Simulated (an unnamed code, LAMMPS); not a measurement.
# Hybrid functionals on glassy 58ZnO-42GeO2 (mol %) (104 atoms)

Wanted: a ladder of functionals for glassy 58ZnO-42GeO2 (mol %) (104 atoms) at one geometry.

Calculated with the unnamed code; Kohn-Sham DFT, PBE, PAW (set soft_2), plane waves.

## Step 1: Starting point

The cell holds 104 atoms: 25 Zn, 18 Ge and 61 O. Its edges and angles: a = 11.290 Å, b = 11.290 Å, c = 11.290 Å, α = 90.0°, β = 90.0°, γ = 90.0°. 104 atoms (25 Zn, 18 Ge, 61 O) placed at random at 4.35 g/cm³, melted at 4000 K for 10 ps at fixed volume with the Morse and Coulomb pair potential with partial charges (Pedone, Malavasi, Menziani, Cormack and Segre, J. Phys. Chem. B 110, 11780 (2006)). Quenched from 4000 K to 300 K at 200 K/ps and fixed volume, held 10 ps at zero pressure.

What the set-up can't give: The quench rate of 200 K/ps is many orders above laboratory rates, so the cell is likely richer in defects and strain than a real sample. The starting topology of bonds comes from the classical model, and needn't be the one that DFT or experiment would give. Only the Γ point is sampled, in a cell whose shortest periodic width is 11 Å.

## Step 2: Making the structure

A classical potential makes the cell.

This step: classical MD, Morse and Coulomb pair potential with partial charges (Pedone, Malavasi, Menziani, Cormack and Segre, J. Phys. Chem. B 110, 11780 (2006)) (LAMMPS 22 Jul 2025 - Update 4).

in.lmp reads:

```
# melt-quench of Zn25Ge18O61
units metal
atom_style charge
boundary p p p
region box block 0 11.4349 0 11.4349 0 11.4349
create_box 3 box
mass 1 65.3800   # Zn
mass 2 72.6300   # Ge
mass 3 15.9990   # O
create_atoms 1 random 25 816904 NULL overlap 1.5 maxtry 2000
create_atoms 2 random 18 816911 NULL overlap 1.5 maxtry 2000
create_atoms 3 random 61 816918 NULL overlap 1.5 maxtry 2000
pair_style hybrid/overlay pedone 5.5 coul/long 8.0
pair_coeff * * coul/long
pair_coeff 1 3 pedone 0.001221 3.150679 2.851850 1   # Zn-O
pair_coeff 2 3 pedone 0.158118 2.294230 2.261313 5   # Ge-O
pair_coeff 3 3 pedone 0.042395 1.379316 3.618701 22   # O-O
set type 1 charge 1.2
set type 2 charge 2.4
set type 3 charge -1.2
kspace_style pppm 1.0e-4
neigh_modify delay 0 every 1 check yes
thermo_style custom step time temp pe press density
thermo_modify norm yes
timestep 0.002
thermo 100
min_style cg
minimize 1e-4 1e-4 200 2000
reset_timestep 0
velocity all create 4000 816905 mom yes dist gaussian
fix lim all nve/limit 0.05
fix lan all langevin 4000 4000 0.2 816906 zero yes
thermo 500
run 1000 post no
# [... 7 lines left out ...]
fix md all nvt temp 4000 300 0.2
run 9250 post no
unfix md
thermo 1666
fix md all npt temp 300 300 0.2 iso 0 0 2
run 5000 post no
unfix md
write_dump all custom glass.dump id type xs ys zs modify sort id
```

On the command line:

```
> lmp -in in.lmp -log none -nocite
```

Numbers of over 12 decimals in the logs are rounded to 6 here.

Log:

```text
LAMMPS (22 Jul 2025 - Update 4)
Created orthogonal box = (0 0 0) to (11.4349 11.4349 11.4349)
Created 25 atoms
Created 18 atoms
Created 61 atoms
PPPM initialization ...
  G vector (1/distance) = 0.37801267
  grid = 12 12 12
  estimated relative force accuracy = 6.1579791e-05
   Step          Time           Temp          PotEng         Press         Density
         0   0              0             -2.3292954      524716.63      4.351028
        93   0.186          0             -12.294079     -1714.5132      4.351028
93 steps with 104 atoms
Minimization stats:
  Stopping criterion = energy tolerance
[... 17 lines left out ...]
[... 1 line left out ...]
5000 steps with 104 atoms
   Step          Time           Temp          PotEng         Press         Density
[... 12 lines left out ...]
9250 steps with 104 atoms
   Step          Time           Temp          PotEng         Press         Density
[... 1 line left out ...]
     16660   33.32          374.86212     -12.390841     -436.02851      4.5640004
     18326   36.652         309.09245     -12.396393     -562.42621      4.5779833
     19992   39.984         292.37593     -12.393772      2590.8716      4.5607339
     20250   40.5           296.5043      -12.391714     -3653.525       4.5211508
5000 steps with 104 atoms
```

## Step 3: Plane-wave single point

The first run fixes the reference, at a cutoff of 420 eV.

input.yaml reads:

```yaml
crystal:
  lattice:
    - [11.28964, 0.0, 0.0]
    - [0.0, 11.28964, 0.0]
    - [0.0, 0.0, 11.28964]
  atoms:
    - { symbol: Zn, position: [0.29178, 0.85393, 0.19235] }
    - { symbol: Zn, position: [0.86857, 0.57188, 0.02981] }
    - { symbol: Zn, position: [0.26104, 0.41442, 0.6587] }
    - { symbol: Zn, position: [0.2599, 0.93822, 0.93066] }
    - { symbol: Zn, position: [0.00328, 0.48373, 0.73237] }
    - { symbol: Zn, position: [0.3941, 0.24612, 0.4779] }
    - { symbol: Zn, position: [0.70908, 0.92127, 0.77108] }
    - { symbol: Zn, position: [0.85218, 0.24497, 0.55486] }
    - { symbol: Zn, position: [0.71092, 0.35582, 0.70168] }
    - { symbol: Zn, position: [0.93081, 0.47133, 0.26146] }
    - { symbol: Zn, position: [0.00609, 0.96507, 0.13556] }
    - { symbol: Zn, position: [0.18418, 0.24309, 0.80335] }
    - { symbol: Zn, position: [0.12517, 0.13038, 0.61457] }
    - { symbol: Zn, position: [0.17105, 0.84957, 0.68968] }
    - { symbol: Zn, position: [0.92997, 0.17033, 0.35263] }
    - { symbol: Zn, position: [0.64472, 0.70511, 0.815] }
    - { symbol: Zn, position: [0.21934, 0.34238, 0.1937] }
    - { symbol: Zn, position: [0.40873, 0.70603, 0.36115] }
    - { symbol: Zn, position: [0.36452, 0.71221, 0.72395] }
    - { symbol: Zn, position: [0.89264, 0.82471, 0.90084] }
    - { symbol: Zn, position: [0.84268, 0.50629, 0.554] }
    - { symbol: Zn, position: [0.44972, 0.46566, 0.37323] }
    - { symbol: Zn, position: [0.58563, 0.80482, 0.54539] }
    - { symbol: Zn, position: [0.11244, 0.32559, 0.44879] }
    - { symbol: Zn, position: [0.16738, 0.16188, 0.02714] }
    - { symbol: Ge, position: [0.69399, 0.58, 0.33511] }
    - { symbol: Ge, position: [0.21193, 0.11462, 0.29077] }
    - { symbol: Ge, position: [0.51579, 0.51834, 0.64168] }
    - { symbol: Ge, position: [0.93392, 0.75754, 0.67927] }
    - { symbol: Ge, position: [0.53754, 0.42586, 0.92422] }
    - { symbol: Ge, position: [0.56972, 0.10727, 0.62947] }
    - { symbol: Ge, position: [0.8495, 0.88619, 0.43189] }
    - { symbol: Ge, position: [0.33536, 0.97008, 0.48809] }
    - { symbol: Ge, position: [0.03368, 0.72755, 0.25887] }
    - { symbol: Ge, position: [0.94538, 0.09662, 0.88408] }
    - { symbol: Ge, position: [0.74136, 0.77927, 0.11558] }
    - { symbol: Ge, position: [0.52045, 0.93395, 0.02205] }
    - { symbol: Ge, position: [0.18495, 0.6021, 0.4927] }
    - { symbol: Ge, position: [0.12582, 0.47336, 0.954] }
    - { symbol: Ge, position: [0.42995, 0.16463, 0.88582] }
    - { symbol: Ge, position: [0.77571, 0.29964, 0.04524] }
    - { symbol: Ge, position: [0.66503, 0.278, 0.30455] }
    - { symbol: Ge, position: [0.36573, 0.56514, 0.11027] }
    - { symbol: O, position: [0.61795, 0.87442, 0.12422] }
    - { symbol: O, position: [0.44523, 0.07894, 0.53241] }
    - { symbol: O, position: [0.71559, 0.81043, 0.44233] }
    - { symbol: O, position: [0.85521, 0.98473, 0.84315] }
    - { symbol: O, position: [0.72062, 0.67234, 0.21828] }
    - { symbol: O, position: [0.04835, 0.03464, 0.98418] }
    - { symbol: O, position: [0.14061, 0.46624, 0.54375] }
    - { symbol: O, position: [0.02766, 0.80583, 0.78628] }
    - { symbol: O, position: [0.85994, 0.20156, 0.96164] }
    - { symbol: O, position: [0.66858, 0.49348, 0.57695] }
    - { symbol: O, position: [0.06668, 0.07572, 0.2552] }
    - { symbol: O, position: [0.26621, 0.16976, 0.16033] }
    - { symbol: O, position: [0.61755, 0.96427, 0.63755] }
    - { symbol: O, position: [0.57969, 0.45924, 0.7806] }
    - { symbol: O, position: [0.36681, 0.69199, 0.19397] }
    - { symbol: O, position: [0.67308, 0.36728, 0.96401] }
    - { symbol: O, position: [0.49748, 0.15139, 0.7537] }
    - { symbol: O, position: [0.10902, 0.66436, 0.37721] }
    - { symbol: O, position: [0.30324, 0.84783, 0.79491] }
    - { symbol: O, position: [0.80341, 0.27838, 0.38536] }
    - { symbol: O, position: [0.83629, 0.02584, 0.39627] }
    - { symbol: O, position: [0.06682, 0.36098, 0.28431] }
    - { symbol: O, position: [0.92189, 0.85548, 0.56171] }
    - { symbol: O, position: [0.99283, 0.53449, 0.91126] }
    - { symbol: O, position: [0.95377, 0.61312, 0.63208] }
    - { symbol: O, position: [0.69312, 0.1995, 0.62895] }
    - { symbol: O, position: [0.40952, 0.84176, 0.46941] }
    - { symbol: O, position: [0.37438, 0.53822, 0.70873] }
    - { symbol: O, position: [0.74815, 0.68956, 0.9804] }
    - { symbol: O, position: [0.93036, 0.82164, 0.3196] }
    - { symbol: O, position: [0.13546, 0.33623, 0.0269] }
    - { symbol: O, position: [0.01612, 0.20296, 0.51728] }
    - { symbol: O, position: [0.21414, 0.97824, 0.57858] }
    - { symbol: O, position: [0.28688, 0.99154, 0.34143] }
    - { symbol: O, position: [0.70564, 0.23568, 0.16533] }
    [... 20 atom lines left out ...]
    - { symbol: O, position: [0.86344, 0.87112, 0.08843] }
    - { symbol: O, position: [0.87765, 0.38304, 0.66677] }
    - { symbol: O, position: [0.28327, 0.12678, 0.88916] }
    - { symbol: O, position: [0.45987, 0.39964, 0.54943] }
    - { symbol: O, position: [0.24914, 0.24409, 0.64207] }
    - { symbol: O, position: [0.23615, 0.54811, 0.02604] }
kpoints:
  mp_grid: { grid: [1, 1, 1] }
hamiltonian:
  xc: pbe
scf:
  occupations: { method: fermi_dirac, width: 0.05 }
output:
  forces: true
  stress: true
  populations: true
  dos:
    method: { smearing: { sigma: 0.08 } }
    de: 0.1
    projected: { site_lists: { Ge: [Ge], O: [O], Zn: [Zn] } }
  eigenvalues: true
  write_density: true
  write_potential: true
  volumetric_format: npy
```

On the command line:

```
> dft run input.yaml --threads 4 --pin off --max-ram 8192MiB --backend cpu --events-out ev --progress --plain --runs-dir out
```

Log:

```text
Engine: dft, x86_64-unknown-linux-gnu
Pseudopotentials: kind: paw
Pseudopotential: Zn, paw, valence charge 12, recommended cutoff 420 eV (normal), Zn.paw
Pseudopotential: Ge, paw, valence charge 14, recommended cutoff 420 eV (normal), Ge.paw
Pseudopotential: O, paw, valence charge 6, recommended cutoff 420 eV (normal), O.paw
[... 5 lines on functional and potentials left out ...]
Crystal: 104 atoms, lattice volume = 1438.932 Å³
Basis set: ecut = 420 eV, 28113 PW (Γ), exchange–correlation on 160×160×160 points (8 copies of the dense FFT grid, shifted against one another)
Bands: 563, of which v1, the nominal top of the filled ones, is band 459 counted from 1 (458 counted from 0)
Symmetry: 1 space group operations
Space group: P1 (ITA 1), of the structure as read, at distance tolerance 1.1e-4 Å
k-points: 1
[... 7 lines on functional and potentials left out ...]
Initial density: superposition of atomic densities (neutral atoms: chi_scale 0, normalization atom), corrected by the library's trained network
Initial wavefunctions: pseudopotential atomic-orbital guess
Functional: x = pbe(κ = 0.804, μ = 0.219515), c = pbe(β = 0.066725)
SCF iter   1: F=—  HF=-194884.099318 eV  |F-HF|=—  |Δ(HF+E_count)|=         —  Δρ=2.85e-3  dr2=2.11e-1  ethr=1.77e-3  ⟨swp⟩=6.0  Hψ=2108  notcnv=0  defer=59
preconditioner: auto → Resta (q_TF=auto, 2.531 Å⁻¹)  ε∞=4.1  [insulator: Δε(μ)=1.057 eV  Ē_g=16.777 eV  σ=0.050 eV  W_gap=1.00  n_scr=388 (ndim 8)  ℏωp=29.7 eV  f_vac=0.185  D(μ)=0.00/eV (n_scr^D=0)  ε∞_Penn≈4.1]
SCF iter   2: F=—  HF=-194884.079200 eV  |F-HF|=—  |Δ(HF+E_count)|=   2.01e-2  Δρ=1.56e-3  dr2=5.50e-2  ethr=2.30e-5  ⟨swp⟩=2.0  Hψ=1018  notcnv=0  defer=96
SCF iter   3: F=—  HF=-194884.072757 eV  |F-HF|=—  |Δ(HF+E_count)|=   6.44e-3  Δρ=8.04e-4  dr2=1.74e-2  ethr=5.99e-6  ⟨swp⟩=2.0  Hψ=785  notcnv=0  defer=96
SCF iter   4: F=—  HF=-194884.069675 eV  |F-HF|=—  |Δ(HF+E_count)|=   3.08e-3  Δρ=2.82e-4  dr2=1.32e-3  ethr=1.90e-6  ⟨swp⟩=2.0  Hψ=784  notcnv=0  defer=96
SCF iter   5: F=—  HF=-194884.069779 eV  |F-HF|=—  |Δ(HF+E_count)|=   1.04e-4  Δρ=1.89e-4  dr2=4.81e-4  ethr=1.44e-7  ⟨swp⟩=2.0  Hψ=803  notcnv=0  defer=96
SCF iter   6: F=—  HF=-194884.069784 eV  |F-HF|=—  |Δ(HF+E_count)|=   5.46e-6  Δρ=4.81e-5  dr2=3.66e-5  ethr=5.24e-8  ⟨swp⟩=2.0  Hψ=825  notcnv=0  defer=96
SCF iter   7: F=—  HF=-194884.067668 eV  |F-HF|=—  |Δ(HF+E_count)|=   2.12e-3  Δρ=3.12e-5  dr2=1.32e-5  ethr=3.98e-9  ⟨swp⟩=2.0  Hψ=1014  notcnv=0  defer=96
SCF iter   8: F=—  HF=-194884.067672 eV  |F-HF|=—  |Δ(HF+E_count)|=   4.17e-6  Δρ=1.09e-5  dr2=1.93e-6  ethr=1.44e-9  ⟨swp⟩=2.0  Hψ=802  notcnv=0  defer=96
SCF iter   9: F=—  HF=-194884.067674 eV  |F-HF|=—  |Δ(HF+E_count)|=   1.23e-6  Δρ=5.67e-6  dr2=4.67e-7  ethr=2.10e-10  ⟨swp⟩=2.0  Hψ=918  notcnv=0  defer=96
SCF iter  10: F=-194884.067674 eV  HF=-194884.067674 eV  |F-HF|=2.80e-8  |Δ(HF+E_count)|=   1.21e-7  Δρ=2.59e-6  dr2=9.83e-8  ethr=1.09e-11  ⟨swp⟩=13.0  Hψ=4437  notcnv=0
SCF 1 converged in 10 iterations: F = -194884.067674 eV  dr2 = 9.83e-8
  greatest PAW one-centre occupation: 0.999 electrons in one spin orbital (limit 2), on the Ge atom at site 27 (counted from 0), in its partial waves of l = 2
SCF converged after 10 iterations
Free energy (F): -194884.067674 eV
Harris-Foulkes:  -194884.067674 eV  (|F-HF|=2.80e-8)
Internal energy: -194884.067184 eV  (E = F + TS)
E sigma→0 (E₀):  -194884.067429 eV
Entropy (-TS):   -0.000490 eV (-0.005 meV/atom)
Fermi energy:    5.819165 eV
--- Per-component energies (eV) ---
  E_band       = -4247.744982
  E_kinetic    = 15998.897822
  E_local      = -129921.066530  (includes V_loc(G=0)·N_el)
  E_nonlocal   = 26121.141875
  E_hartree    = 54919.298641
  E_xc         = -9229.275988
  E_vxc        = -8132.340656  (∫ρ·V_xc dr)
  E_paw        = -91959.549484  (= ΣΔE_a)
  E_vpaw       = -18153.109728  (= ΣTr[D̂ρ^β])
  E_aug_tail   = 0.147995  (compensation charges beyond the density's cutoff)
  E_ewald      = -60813.661515
  E_smearing   = -0.000490  (= −TS)
  E_closure    = -0.000000  (closes the sum)
  Σ components = -194884.067674   (vs F -194884.067674, Δ=0.00e0)
--- Forces (eV/Å), atoms counted from 1 ---
  atom   1  Zn    -0.54259532    -0.49501783    -0.09549514
  atom   2  Zn    -0.01792427    -0.42421909    -0.06662387
  atom   3  Zn     1.38245389     0.51164326     0.05590245
  atom   4  Zn     0.32090209    -0.06523242    -1.43422753
  atom   5  Zn     0.49370324    -0.40549704     0.68497818
  atom   6  Zn     0.87742835     0.33631569     0.53142237
  atom   7  Zn    -0.32738622     0.99469590     0.37665066
  atom   8  Zn    -0.08302036    -0.45725618    -0.20024290
  atom   9  Zn    -1.10431769     1.05637851    -0.02368025
  atom  10  Zn     0.81552077    -0.99122512    -0.43148215
  atom  11  Zn    -0.55725095    -0.81458952     1.10734121
  atom  12  Zn     0.01134976     0.19488430     0.05247632
  atom  13  Zn     0.33037944    -1.15641310    -0.23866431
  atom  14  Zn    -0.43393583     0.14876547    -0.34536333
[...]
atom 103  O      0.64214467     0.30403726    -0.01711753
  atom 104  O      0.01649188     1.87595614    -0.31273786
  max |Σ_I F_I| component: 4.37e-5 eV/Å
--- Stress (GPa, compression-positive) ---
        5.723773      -0.500451       0.760671
       -0.500451       7.481474      -2.294712
        0.760671      -2.294712       7.267972
  P = ⅓ Tr σ = 6.8244 GPa (68.244 kbar)
--- Band table (eV) ---
  k-point 0: bands = ["-19.8195", "-19.7759", "-19.7485", "-19.6978", [... 547 levels ...], "14.3958", "14.4123", "14.4530", "14.6025", "14.6382", "14.6434", "14.6712", "14.7251", "14.7461", "14.8081", "14.8711", "14.9135"]
--- Löwdin populations: 104 sites ---
  site symbol       q [e]
     0     Zn     10.5334
     1     Zn     10.5178
     2     Zn     10.5432
[...]
103      O      6.7848
  spilling = 0.006990 (of n_electrons = 918.000000)
```

The job ended after 27 s (4 threads of Intel Xeon 6975P-C (Granite Rapids), shared host; peak memory 2.5 GiB; 75 s of CPU time).

In the SCF lines HF is the Harris–Foulkes energy and dr2 the Hartree energy of the density residual, in eV; the loop may stop once dr2 is under the threshold and the program's other checks hold. Hψ counts applications of the Hamiltonian.

The run gave:

| Item | Value |
| --- | --- |
| free energy | -194884.0677 eV |
| free energy per atom | -1873.8853 eV/atom |
| SCF cycles | 10 |
| pressure | 6.824 GPa |
| r.m.s. force component | 1.038 eV/Å |
| longest force | 4.2 eV/Å |
| Fermi energy | 5.819 eV |
| gap (highest filled to lowest empty level) | 0.8311 eV |
| spilling of the projection | 0.00699 |

The r.m.s. force component of 1.0 eV/Å and the pressure of 6.8 GPa set the scale for the differences below.

(Continued in part 2 of 3.)

[Logs are printed without paths, hosts, clocks, repeated set-up lines and the standing remarks that a program may print on its own settings, such as how far it seeks lower states.]

[Hosts, paths, dates, database ids (printed as entryN), source tags and the programs' standing remarks are cut or masked in the printed files.]
